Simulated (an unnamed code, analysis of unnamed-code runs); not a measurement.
# monolayer SnSe2 with V_Se-Sb_Sn, part 2 of 2

Question: what does V_Se-Sb_Sn cost in monolayer SnSe2, which spin state does it take, and where do its states lie against the vacuum level? Model: a cell of 27 host atoms with 1 Se and 1 Sn taken out and 1 Sb put in, with vacuum above and below.

unnamed code; plane-wave PAW DFT, LDA and PBEsol; supercells relaxed in a periodic cell with vacuum, the primitive cell and the final single points with the Coulomb interaction cut along the normal.

So far. Step 4 (Band edges against the vacuum level): No search for the edges ended, so they are those of this mesh alone, and the true gap can be smaller. The valence top lies 6.13 eV and the conduction bottom 5.43 eV below the vacuum level: a gap of 0.70 eV.

**5. Relaxing the neutral defect**

Level of this step: plane-wave PAW DFT, LDA, fully periodic cell with vacuum; relaxation of a defect in a monolayer at fixed charge, a uniform background where charged; PAW set soft_1 (unnamed code).

Atoms start from random displacements, so no symmetry is imposed. The relaxation runs in a plain periodic cell, 17 Å high against 33 Å with the cut-off, with 14 Å between the perfect sheet and its image; that is cheaper, but a defect with a dipole feels the field of its images there. The electron count is odd, and the moment is held at 1 μB.

q0_M1.relax/input.yaml

```yaml
crystal:
  lattice:
    - [11.30618378, 0.0, 0.0]
    - [-5.65309189, 9.79144237, 0.0]
    - [0.0, 0.0, 17.0]
  atoms:
    - { symbol: Sn, position: [0.11111111, 0.22222222, 0.5] }
    - { symbol: Se, position: [0.0, 0.0, 0.59283997] }
    - { symbol: Se, position: [0.22222222, 0.11111111, 0.40716003] }
    - { symbol: Sn, position: [0.11111111, 0.55555556, 0.5] }
    - { symbol: Se, position: [0.0, 0.33333333, 0.59283997] }
    - { symbol: Se, position: [0.22222222, 0.44444444, 0.40716003] }
    - { symbol: Sn, position: [0.11111111, 0.88888889, 0.5] }
    - { symbol: Se, position: [0.0, 0.66666667, 0.59283997] }
    - { symbol: Se, position: [0.22222222, 0.77777778, 0.40716003] }
    - { symbol: Sn, position: [0.44444444, 0.22222222, 0.5] }
    - { symbol: Se, position: [0.33333333, 0.0, 0.59283997] }
    - { symbol: Se, position: [0.55555556, 0.11111111, 0.40716003] }
    - { symbol: Sn, position: [0.44444444, 0.55555556, 0.5] }
    - { symbol: Se, position: [0.33333333, 0.33333333, 0.59283997] }
    - { symbol: Sn, position: [0.44444444, 0.88888889, 0.5] }
    - { symbol: Se, position: [0.33333333, 0.66666667, 0.59283997] }
    - { symbol: Se, position: [0.55555556, 0.77777778, 0.40716003] }
    - { symbol: Sn, position: [0.77777778, 0.22222222, 0.5] }
    - { symbol: Se, position: [0.66666667, 0.0, 0.59283997] }
    - { symbol: Se, position: [0.88888889, 0.11111111, 0.40716003] }
    - { symbol: Sb, position: [0.77777778, 0.55555556, 0.5] }
    - { symbol: Se, position: [0.66666667, 0.33333333, 0.59283997] }
    - { symbol: Se, position: [0.88888889, 0.44444444, 0.40716003] }
    - { symbol: Sn, position: [0.77777778, 0.88888889, 0.5] }
    - { symbol: Se, position: [0.66666667, 0.66666667, 0.59283997] }
    - { symbol: Se, position: [0.88888889, 0.77777778, 0.40716003] }
basis:
  ecutwfc: 420
  xc_grid: 2
hamiltonian:
  xc: lda
  pseudopotentials: { kind: paw, paw: { folder: soft_1 }, xc_functional: pbe }
kpoints:
  mp_grid: { grid: [2, 2, 1] }
magnetization:
  spin_polarized: true
  initial_magnetization: 1
  spin_locking: { lock_magnetization: hard }
scf:
  occupations: { method: fixed }
  max_iter: 100
output:
  forces: true
relax:
  f_tol: 0.02
  max_steps: 80
  random_displacement: { amplitude: 0.08, seed: 1361 }
```

On the command line:

```console
$ dft run input.yaml --threads 32 --pin off --max-ram 84787MiB --backend cuda --events-out ev --progress --plain --runs-dir out --max-vram 78GiB
```

Numbers of over 12 decimals in the logs are rounded to 6 here.

Log:

```text
[... repeated set-up lines and file paths are left out, and long positions are rounded to six places ...]
[...]
Crystal: 26 atoms, lattice volume = 1881.965 Å³
Basis set: ecut = 420 eV, 36735 PW (Γ), exchange–correlation on 160×160×240 points (8 copies of the dense FFT grid, shifted against one another)
Bands: 240, of which v1, the nominal top of the filled ones, is band 200 counted from 1 (199 counted from 0)
Symmetry: 1 space group operations
k-points: 4
[...]
Starting moments: Σ|m| = 1 μB on 26 of 26 sites
[...]
iter 1 solved again at ethr=2.44e-3 eV; its pass at ethr=3.10e-3 eV (dr2=9.72e0 eV) is discarded
SCF iter   1: F=—  HF=-144896.086722 eV  |F-HF|=—  |Δ(HF+E_count)|=         —  Δρ=9.16e-3 (↑9.16e-3 ↓8.71e-3)  dr2=9.71e0  dr2_m=6.33e-2  M=1.000 μB ∫|m|=1.010 μB  β_m=0.30  ethr=2.44e-3  ⟨swp⟩=1.0  Hψ=8248  notcnv=0  defer=282
[...]
spin=Collinear: Resta preconditioning applied to the charge; magnetization (m = ρ↑ − ρ↓) channel mixes plain (no charge-response kernel on spin).
SCF iter   2: F=—  HF=-144893.777969 eV  |F-HF|=—  |Δ(HF+E_count)|=    2.31e0  Δρ=5.62e-3 (↑5.62e-3 ↓5.29e-3)  dr2=2.55e0  dr2_m=3.59e-2  M=1.000 μB ∫|m|=1.010 μB  β_m=0.44  ethr=2.43e-3  ⟨swp⟩=2.9  Hψ=2043  notcnv=0  defer=301
[...]
SCF iter  15: F=-144893.049599 eV  HF=-144893.049599 eV  |F-HF|=4.83e-9  |Δ(HF+E_count)|=   7.92e-9  Δρ=2.62e-7 (↑2.52e-7 ↓2.62e-7)  dr2=7.49e-9  dr2_m=5.08e-10  M=1.000 μB ∫|m|=1.030 μB  ethr=4.31e-12  ⟨swp⟩=1.0  Hψ=4217  notcnv=0
SCF 1 converged in 15 iterations: F = -144893.049599 eV  dr2 = 7.49e-9
[...]
relax step   1: F+E_penalty+E_count = -144893.04959941 eV  Δ(F+E_penalty+E_count) = +0.000e0 eV  max|allowed force component| = 1.127e0 eV/Å  Δτ_max = 0.0000 Å  (15 SCF iters, dr2 threshold 1.00e-5 eV, accepted)
[...]
Starting moments: Σ|m| = 1 μB on 26 of 26 sites; this step starts from the density that it was given
[...]
SCF 2 converged in 9 iterations: F = -144893.487751 eV  dr2 = 1.11e-6
[...]
SCF 3 converged in 8 iterations: F = -144893.788122 eV  dr2 = 3.78e-6
[...]
SCF 4 converged in 8 iterations: F = -144893.859057 eV  dr2 = 1.08e-6
[...]
SCF 5 converged in 8 iterations: F = -144893.872916 eV  dr2 = 3.53e-7
[...]
SCF 6 converged in 7 iterations: F = -144893.883231 eV  dr2 = 1.64e-6
[...]
SCF 7 converged in 8 iterations: F = -144893.888644 eV  dr2 = 3.56e-8
[...]
SCF 8 converged in 7 iterations: F = -144893.889724 eV  dr2 = 7.52e-8
[...]
SCF converged after 7 iterations
[...]
Free energy (F): -144893.889724 eV
[...]
Internal energy: -144893.889724 eV  (E = F + TS)
E sigma→0 (E₀):  -144893.889724 eV
Fermi energy:    -0.344779 (↑ -0.233901, ↓ -1.130507) eV
[...]
--- Forces (eV/Å), atoms counted from 1 ---
  atom   1  Sn    -0.00277895    -0.00193877    -0.00109244
  atom   2  Se     0.00019718    -0.00180144     0.00088390
  atom   3  Se     0.00456084     0.00319720     0.00344687
  atom   4  Sn     0.00556115    -0.00413861     0.00351339
  atom   5  Se     0.00017254     0.00059932    -0.00016393
  atom   6  Se     0.00734560     0.00488455     0.00525018
  atom   7  Sn     0.00047915     0.00889849     0.00276485
  atom   8  Se    -0.00204961    -0.00105986    -0.00389565
  atom   9  Se    -0.00348293    -0.00190730     0.00628914
  atom  10  Sn     0.00297542    -0.00639794     0.00034379
  atom  11  Se    -0.00299506     0.00105909     0.00251665
  atom  12  Se     0.00723536     0.00209544    -0.00735256
  atom  13  Sn    -0.00512713     0.00677837     0.00129136
  atom  14  Se    -0.00125901     0.00210930     0.00042048
  atom  15  Sn     0.00254611     0.00276595     0.00468622
  atom  16  Se     0.00411046    -0.00156285     0.00035479
  atom  17  Se     0.00932431     0.00398231    -0.00637455
  atom  18  Sn     0.00080195    -0.00731529    -0.00113110
  atom  19  Se    -0.00092165     0.00018416     0.00194391
  atom  20  Se    -0.00877693    -0.00586548    -0.00333440
  atom  21  Sb     0.00077053    -0.00144457     0.00281833
  atom  22  Se    -0.00042290     0.00235319    -0.00547372
  atom  23  Se    -0.00588834    -0.00113434     0.00167106
  atom  24  Sn    -0.00749983     0.00617570    -0.00201208
  atom  25  Se    -0.00206436    -0.00528015    -0.00741049
  atom  26  Se    -0.00282027    -0.00524670    -0.00000527
  max |Σ_I F_I| component: 5.12e-5 eV/Å
--- Relaxed structure (8 steps of the walk, 8 accepted, 0 SCFs on fresh bases) ---
  F+E_penalty+E_count = -144893.88972374 eV   max|allowed force component| = 9.325e-3 eV/Å
  atoms:
    - { symbol: Sn, position: [0.111961, 0.222377, 0.501400] }
    - { symbol: Se, position: [-0.000651, -0.002086, 0.591524] }
    - { symbol: Se, position: [0.241103, 0.124688, 0.411973] }
    - { symbol: Sn, position: [0.107221, 0.552548, 0.495420] }
    - { symbol: Se, position: [-0.000703, 0.334246, 0.591505] }
    - { symbol: Se, position: [0.241069, 0.449124, 0.411963] }
    - { symbol: Sn, position: [0.107229, 0.887428, 0.495494] }
    - { symbol: Se, position: [-0.029393, 0.651668, 0.579897] }
    - { symbol: Se, position: [0.225213, 0.779013, 0.406939] }
    - { symbol: Sn, position: [0.436548, 0.200060, 0.519427] }
    - { symbol: Se, position: [0.318072, -0.020435, 0.600859] }
    - { symbol: Se, position: [0.551035, 0.116903, 0.409663] }
    - { symbol: Sn, position: [0.436552, 0.569210, 0.519491] }
    - { symbol: Se, position: [0.338201, 0.335427, 0.598115] }
    - { symbol: Sn, position: [0.446392, 0.889548, 0.501362] }
    - { symbol: Se, position: [0.317898, 0.671168, 0.600861] }
    - { symbol: Se, position: [0.550969, 0.766839, 0.409688] }
    - { symbol: Sn, position: [0.779284, 0.222499, 0.496718] }
    - { symbol: Se, position: [0.671532, 0.002159, 0.591529] }
    - { symbol: Se, position: [0.892458, 0.112640, 0.405082] }
    - { symbol: Sb, position: [0.769058, 0.550989, 0.477924] }
    - { symbol: Se, position: [0.671136, 0.336035, 0.590954] }
    - { symbol: Se, position: [0.897995, 0.435728, 0.396509] }
    - { symbol: Sn, position: [0.779296, 0.889599, 0.496740] }
    - { symbol: Se, position: [0.671254, 0.668038, 0.591023] }
    - { symbol: Se, position: [0.898063, 0.795190, 0.396543] }
```

Elapsed: 12 s, on 1 × NVIDIA GB200 with 32 threads of Arm Neoverse V2, shared host; peak memory 1.6 GiB; 1.8 min of CPU time.

In the next tables energies count from the displaced start, and moves from the positions in the input.

Relaxation path:

| step | energy less that of the first step (eV) | largest force component (eV/Å) |
| --- | --- | --- |
| 1 | 0.0000 | 1.1271 |
| 2 | -0.4382 | 0.8398 |
| 3 | -0.7385 | 0.3944 |
| 4 | -0.8095 | 0.1505 |
| 5 | -0.8233 | 0.1731 |
| 6 | -0.8336 | 0.0746 |
| 7 | -0.8390 | 0.0406 |
| 8 | -0.8401 | 0.0093 |

The atoms that moved most (Å, from the sites as typed, ahead of the random displacement, the mean shift of all atoms taken out):

| atom | dx | dy | dz | length |
| --- | --- | --- | --- | --- |
| Sn13 | -0.163 | 0.139 | 0.334 | 0.397 |
| Sn10 | 0.040 | -0.211 | 0.333 | 0.396 |
| Sb21 | -0.069 | -0.039 | -0.373 | 0.381 |
| Se8 | -0.244 | -0.141 | -0.217 | 0.356 |
| Se26 | 0.009 | 0.176 | -0.178 | 0.250 |
| Se23 | 0.156 | -0.080 | -0.178 | 0.250 |
| Se16 | -0.196 | 0.050 | 0.139 | 0.246 |
| Se11 | -0.053 | -0.195 | 0.139 | 0.245 |

The relaxed structure:

```xyz
26
Lattice="11.3062 0.0000 0.0000 -5.6531 9.7914 0.0000 0.0000 0.0000 17.0000" Properties=species:S:1:pos:R:3
Sn    0.0087    2.1774    8.5238
Se    0.0045   -0.0205   10.0558
Se    2.0210    1.2209    7.0035
Sn   -1.9114    5.4103    8.4221
Se   -1.8975    3.2728   10.0557
Se    0.1867    4.3975    7.0033
Sn   -3.8044    8.6892    8.4233
Se   -4.0162    6.3808    9.8583
Se   -1.8575    7.6276    6.9180
Sn    3.8048    1.9589    8.8303
Se    3.7117   -0.2001   10.2146
Se    5.5693    1.1446    6.9642
Sn    1.7179    5.5734    8.8313
Se    1.9275    3.2843   10.1680
Sn    0.0183    8.7100    8.5231
Se   -0.1999    6.5717   10.2146
Se    1.8944    7.5085    6.9647
Sn    7.5529    2.1786    8.4442
Se    7.5802    0.0211   10.0560
Se    9.4536    1.1029    6.8864
Sb    5.5803    5.3950    8.1246
Se    5.6884    3.2902   10.0461
Se    7.6896    4.2664    6.7407
Sn    3.7819    8.7105    8.4446
Se    3.8128    6.5411   10.0473
Se    5.6583    7.7861    6.7412
```

The atoms nearest to the centre after the run:

| atom | distance (Å) |
| --- | --- |
| Sb21 | 1.075 |
| Se25 | 2.976 |
| Se22 | 2.978 |
| Se26 | 3.200 |
| Se23 | 3.203 |
| Sn13 | 3.258 |
| Sn10 | 3.262 |
| Se8 | 3.655 |

With the common shift of the atoms taken out, the largest displacement is 0.40 Å, and the sheet with its defect is 0.32 Å thicker than the perfect one.

**6. Energies and states on the vacuum scale**

Single points with the cut-off give energies without the images along the normal, and levels against the vacuum; the images in the plane remain.

The cell differs from the one that the last finished run ended in (c 17.000 → 33.000 Å).

q0_M1.point.lda/input.yaml

```yaml
crystal:
  lattice:
    - [11.30618378, 0.0, 0.0]
    - [-5.65309189, 9.79144237, 0.0]
    - [0.0, 0.0, 33.0]
  atoms:
    - { symbol: Sn, position: [0.11196139, 0.2223769, 0.50072112] }
    - { symbol: Se, position: [-0.00065118, -0.00208576, 0.54714896] }
[... 10 atom lines left out ...]
    - { symbol: Sn, position: [0.43655208, 0.56920964, 0.5100406] }
[... 7 atom lines left out ...]
    - { symbol: Sb, position: [0.76905822, 0.55098867, 0.48862753] }
    - { symbol: Se, position: [0.67113621, 0.33603479, 0.54685535] }
    - { symbol: Se, position: [0.8979948, 0.43572769, 0.44668621] }
[... 1 atom line left out ...]
    - { symbol: Se, position: [0.67125399, 0.66803755, 0.54689068] }
    - { symbol: Se, position: [0.89806338, 0.79519045, 0.44670372] }
  periodic: [true, true, false]
basis:
  ecutwfc: 420
  xc_grid: 2
hamiltonian:
  xc: lda
  pseudopotentials: { kind: paw, paw: { folder: soft_1 }, xc_functional: pbe }
kpoints:
  mp_grid: { grid: [2, 2, 1] }
magnetization:
  spin_polarized: true
  initial_magnetization: 1
  spin_locking: { lock_magnetization: hard }
scf:
  occupations: { method: fixed }
  max_iter: 100
output:
  forces: true
  eigenvalues: true
  eigenstates: { localisation: true }
  populations: true
  band_densities: [{ bands: [v1, v1] }, { bands: [c1, c1] }]
  write_density: true
  write_potential: true
  volumetric_format: npy
checkpoint:
  write: "../q0_M1.point.lda.run"
  compress: false
  write_wavefunctions: false
  write_every: 100000
```

Log:

```text
[...]
Crystal: 26 atoms, lattice volume = 3653.227 Å³
Basis set: ecut = 420 eV, 71289 PW (Γ), exchange–correlation on 160×160×450 points (8 copies of the dense FFT grid, shifted against one another)
Bands: 240, of which v1, the nominal top of the filled ones, is band 200 counted from 1 (199 counted from 0)
[...]
SCF iter   2: F=—  HF=-144894.502558 eV  |F-HF|=—  |Δ(HF+E_count)|=    2.46e0  Δρ=3.73e-3 (↑3.73e-3 ↓3.58e-3)  dr2=2.13e0  dr2_m=2.88e-2  M=1.000 μB ∫|m|=1.011 μB  β_m=0.41  ethr=2.34e-3  ⟨swp⟩=3.0  H [...]
[...]
SCF iter   4: F=—  HF=-144893.943034 eV  |F-HF|=—  |Δ(HF+E_count)|=   1.87e-2  Δρ=9.08e-4 (↑8.72e-4 ↓9.08e-4)  dr2=5.44e-1  dr2_m=1.36e-3  M=1.000 μB ∫|m|=1.015 μB  β_m=0.38  ethr=1.13e-4  ⟨swp⟩=4.0   [...]
SCF iter   5: F=—  HF=-144893.896613 eV  |F-HF|=—  |Δ(HF+E_count)|=   4.64e-2  Δρ=4.92e-4 (↑4.58e-4 ↓4.92e-4)  dr2=7.38e-2  dr2_m=4.86e-4  M=1.000 μB ∫|m|=1.016 μB  β_m=0.37  ethr=1.13e-4  ⟨swp⟩=3.0   [...]
[...]
SCF 1 converged in 17 iterations: F = -144893.889725 eV  dr2 = 2.00e-10
[...]
SCF converged after 17 iterations
[...]
--- Löwdin populations: 26 sites ---
[...]
spilling = 0.002863 (of n_electrons = 399.000000)
--- Band densities, each state counted as filled ---
[...]
```

Run time: 14 s. Hardware: 1 × NVIDIA GB200 with 32 threads; peak memory 4.3 GiB; 3.1 min of CPU time.

With the cut-off the largest force on the relaxed structure is 0.012 eV/Å, so the structure stays at rest.

From eigenstates.tsv, first k-point; energies on the run's zero. The participation number counts the atoms that a state is spread over, of 26; bands count from 0.

| spin | band | energy (eV) | occupation | participation | largest share on | share |
| --- | --- | --- | --- | --- | --- | --- |
| down | 193 | -6.309 | 1.00 | 13.3 | Se20 | 0.17 |
| down | 194 | -6.304 | 1.00 | 11.7 | Se8 | 0.18 |
| down | 195 | -6.258 | 1.00 | 13.1 | Se2 | 0.11 |
| down | 196 | -6.228 | 1.00 | 7.5 | Se22 | 0.18 |
| down | 197 | -6.173 | 1.00 | 14.5 | Se14 | 0.13 |
| down | 198 | -6.119 | 1.00 | 11.3 | Se22 | 0.14 |
| down | 199 | -5.085 | 0.00 | 19.1 | Sn15 | 0.10 |
| down | 200 | -4.896 | 0.00 | 19.8 | Se9 | 0.10 |
| down | 201 | -4.881 | 0.00 | 23.8 | Se9 | 0.07 |
| down | 202 | -4.855 | 0.00 | 16.8 | Se14 | 0.10 |
| down | 203 | -4.747 | 0.00 | 21.0 | Se14 | 0.08 |
| up | 194 | -6.328 | 1.00 | 11.6 | Se8 | 0.18 |
| up | 195 | -6.281 | 1.00 | 13.1 | Se2 | 0.11 |
| up | 196 | -6.256 | 1.00 | 7.5 | Se22 | 0.18 |
| up | 197 | -6.200 | 1.00 | 14.3 | Se14 | 0.13 |
| up | 198 | -6.144 | 1.00 | 11.3 | Se22 | 0.15 |
| up | 199 | -5.131 | 1.00 | 19.1 | Sn15 | 0.10 |
| up | 200 | -4.923 | 0.00 | 19.6 | Se9 | 0.10 |
| up | 201 | -4.911 | 0.00 | 23.6 | Se9 | 0.07 |
| up | 202 | -4.886 | 0.00 | 16.5 | Se14 | 0.10 |
| up | 203 | -4.772 | 0.00 | 20.8 | Se14 | 0.08 |
| up | 204 | -4.714 | 0.00 | 17.7 | Sn1 | 0.13 |

The largest moments in the atoms' spheres: Sn15 0.05, Se19 0.03, Se26 0.03, Se23 0.03, Sn7 0.03, Sn4 0.03 μB.

Formation energy from total energies, with Se (trigonal (grey) selenium), Sn (alpha-Sn (diamond)) and Sb (A7 rhombohedral) as references:

| total moment (μB) | formation energy (eV) |
| --- | --- |
| 1 | 1.47 |

At the limits that the elements set: 0.65 eV (Se-rich) and 1.06 eV (Sn-rich); other compounds of these elements are not counted.

**7. The same structures under PBEsol**

PBEsol on the structures relaxed with LDA shows how much of the energy belongs to the functional at a fixed structure; lattice and atoms are not at rest under it.

q0_M1.point.pbesol/input.yaml, as its differences from q0_M1.point.lda/input.yaml of step 6:

```diff
@@ -22,3 +22,3 @@
 hamiltonian:
-  xc: lda
+  xc: pbesol
   pseudopotentials: { kind: paw, paw: { folder: soft_1 }, xc_functional: pbe }
@@ -36,10 +36,4 @@
   eigenvalues: true
-  eigenstates: { localisation: true }
-  populations: true
-  band_densities: [{ bands: [v1, v1] }, { bands: [c1, c1] }]
-  write_density: true
-  write_potential: true
-  volumetric_format: npy
 checkpoint:
-  write: "../q0_M1.point.lda.run"
+  write: "../q0_M1.point.pbesol.run"
   compress: false
```

Log:

```text
[...]
Crystal: 26 atoms, lattice volume = 3653.227 Å³
Basis set: ecut = 420 eV, 71289 PW (Γ), exchange–correlation on 160×160×450 points (8 copies of the dense FFT grid, shifted against one another)
Bands: 240, of which v1, the nominal top of the filled ones, is band 200 counted from 1 (199 counted from 0)
[...]
SCF iter   1: F=—  HF=-146228.273712 eV  |F-HF|=—  |Δ(HF+E_count)|=         —  Δρ=6.44e-3 (↑6.44e-3 ↓6.23e-3)  dr2=8.90e0  dr2_m=5.85e-2  M=1.000 μB ∫|m|=1.010 μB  β_m=0.30  ethr=2.24e-3  ⟨swp⟩=1.8  H [...]
[...]
SCF iter   2: F=—  HF=-146226.151413 eV  |F-HF|=—  |Δ(HF+E_count)|=    2.12e0  Δρ=3.87e-3 (↑3.87e-3 ↓3.76e-3)  dr2=2.20e0  dr2_m=2.89e-2  M=1.000 μB ∫|m|=1.012 μB  β_m=0.42  ethr=2.23e-3  ⟨swp⟩=3.0  H [...]
[...]
SCF iter   4: F=—  HF=-146225.699065 eV  |F-HF|=—  |Δ(HF+E_count)|=   5.88e-3  Δρ=9.20e-4 (↑8.85e-4 ↓9.20e-4)  dr2=5.48e-1  dr2_m=1.05e-3  M=1.000 μB ∫|m|=1.020 μB  β_m=0.39  ethr=1.15e-4  ⟨swp⟩=4.0   [...]
SCF iter   5: F=—  HF=-146225.654027 eV  |F-HF|=—  |Δ(HF+E_count)|=   4.50e-2  Δρ=5.04e-4 (↑4.75e-4 ↓5.04e-4)  dr2=8.49e-2  dr2_m=3.44e-4  M=1.000 μB ∫|m|=1.022 μB  β_m=0.38  ethr=1.15e-4  ⟨swp⟩=3.0   [...]
[...]
SCF 1 converged in 16 iterations: F = -146225.648057 eV  dr2 = 2.46e-9
[...]
SCF converged after 16 iterations
[...]
```

Wall time 7.6 s (1 × NVIDIA GB200 with 32 threads); peak memory 2 GiB; 33 s of CPU time.

Formation energy from total energies, with Se (trigonal (grey) selenium), Sn (alpha-Sn (diamond)) and Sb (A7 rhombohedral) as references:

| total moment (μB) | formation energy (eV) |
| --- | --- |
| 1 | 1.52 |

At the limits that the elements set: 0.55 eV (Se-rich) and 1.03 eV (Sn-rich); other compounds of these elements are not counted.

Against LDA the formation energy goes from 1.47 to 1.52 eV.

**8. Results**

| Item | Value |
| --- | --- |
| valence top of the perfect sheet below vacuum | 6.13 eV |
| gap of the perfect sheet (LDA), on this mesh alone | 0.70 eV |
| largest displacement, common shift taken out | 0.40 Å |
| atoms nearest to the centre | Sb 1.08, Se 2.98, Se 2.98, Se 3.20, Se 3.20, Sn 3.26, Sn 3.26 Å |
| formation energy, elements as references (LDA) | 1.47 eV |
| formation energy, elements as references (PBEsol) | 1.52 eV |
| moment of the lowest state among those obtained | 1 μB |
| levels over 0.1 eV inside the gap, on about a quarter of the atoms or fewer | 0 |

What this shows: Under LDA the neutral defect costs 1.47 eV against the perfect sheet and the elements' reference phases, with the moment held at 1 μB, the only one obtained. At the first k-point no level inside the gap and clear of its edges is confined to about a quarter of the atoms or fewer. At the first k-point spread-out states at the conduction bottom hold 1.0 electrons: the defect gives electrons to the sheet's band, as a shallow donor does. The held moment may then belong to band states. The energy depends on the cell's size and k-points through band filling. Across LDA and PBEsol the formation energy spans 0.05 eV on one structure. What this leaves open: the images lie 11.3 Å apart in the plane; semilocal functionals make the gap too small and spread bound carriers; Kohn–Sham levels are not transition levels, and excitons, strong in sheets, are left out; spin–orbit coupling, which matters for the heavy atoms here, is left out; a free-standing sheet, no substrate.

[Logs are printed without paths, hosts, clocks, repeated set-up lines and the standing remarks that a program may print on its own settings, such as how far it seeks lower states.]

[Hosts, paths, dates, database ids (printed as entryN), source tags and the programs' standing remarks are cut or masked in the printed files.]

[Maps of the electrostatic potential energy from the unnamed code leave out the sawtooth potential of an applied field or a dipole correction, so their vacuum need not be flat.]
